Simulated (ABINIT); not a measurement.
Planning a run of ABINIT 10.8.3 on BP (P6_3mc). The input:

```
acell 3*1.0 Angstrom
rprim 
  3.188315636131 0.000000000018 0.000000000000
  -1.594157818081 2.761162336164 0.000000000000
  0.000000000000 0.000000000000 5.290073530000
ntypat 2
znucl 5 15
natom 4
typat 1 1 2 2
xred 
  0.666666666667 0.333333333333 0.500407340000
  0.333333333333 0.666666666667 0.000407340000
  0.666666666667 0.333333333333 0.874592660000
  0.333333333333 0.666666666667 0.374592660000
pp_dirpath "pseudos"
pseudos "B.upf, P.upf"
ecut 34
ngkpt 6 6 4
nshiftk 1
shiftk 0 0 0
kptopt 1
chksymbreak 0
istwfk *1
occopt 1
irdwfk 1
optdriver 3
nband 34
ecuteps 3.9
inclvkb 2
awtr 1
symchi 1
indata_prefix "in"
outdata_prefix "out"
tmpdata_prefix "tmp"
```

```sh
OMP_NUM_THREADS=1 mpirun -n 4 abinit run.abi > log
```

Question: Estimate wall time and host memory on 4 MPI ranks of Arm Neoverse V2, shared host.

It took 21 s; on shared hardware allow 10 s to 41 s. Peak host memory was 0.67 GiB.

[Paths, hosts, dates, memory and timing lines, banners, echoed tables and standing remarks are left out of the program output.]

[Logs are printed without paths, hosts, clocks, repeated set-up lines and the standing remarks that a program may print on its own settings, such as how far it seeks lower states.]

[Runs of the session that timed out or met a known fault of the program may be left out.]

[Hosts, paths, dates, database ids (printed as entryN), source tags and the programs' standing remarks are cut or masked in the printed files.]

[G0W0 gaps are taken among the corrected bands and points alone; a level outside them can change the order at an edge.]

[Where the unnamed code stands beside ABINIT at settings called matched, ABINIT's density can come from a denser mesh and the files from another edition; pairs whose starting gaps differed by over 0.03 eV were left out, so agreement reads better than it is.]
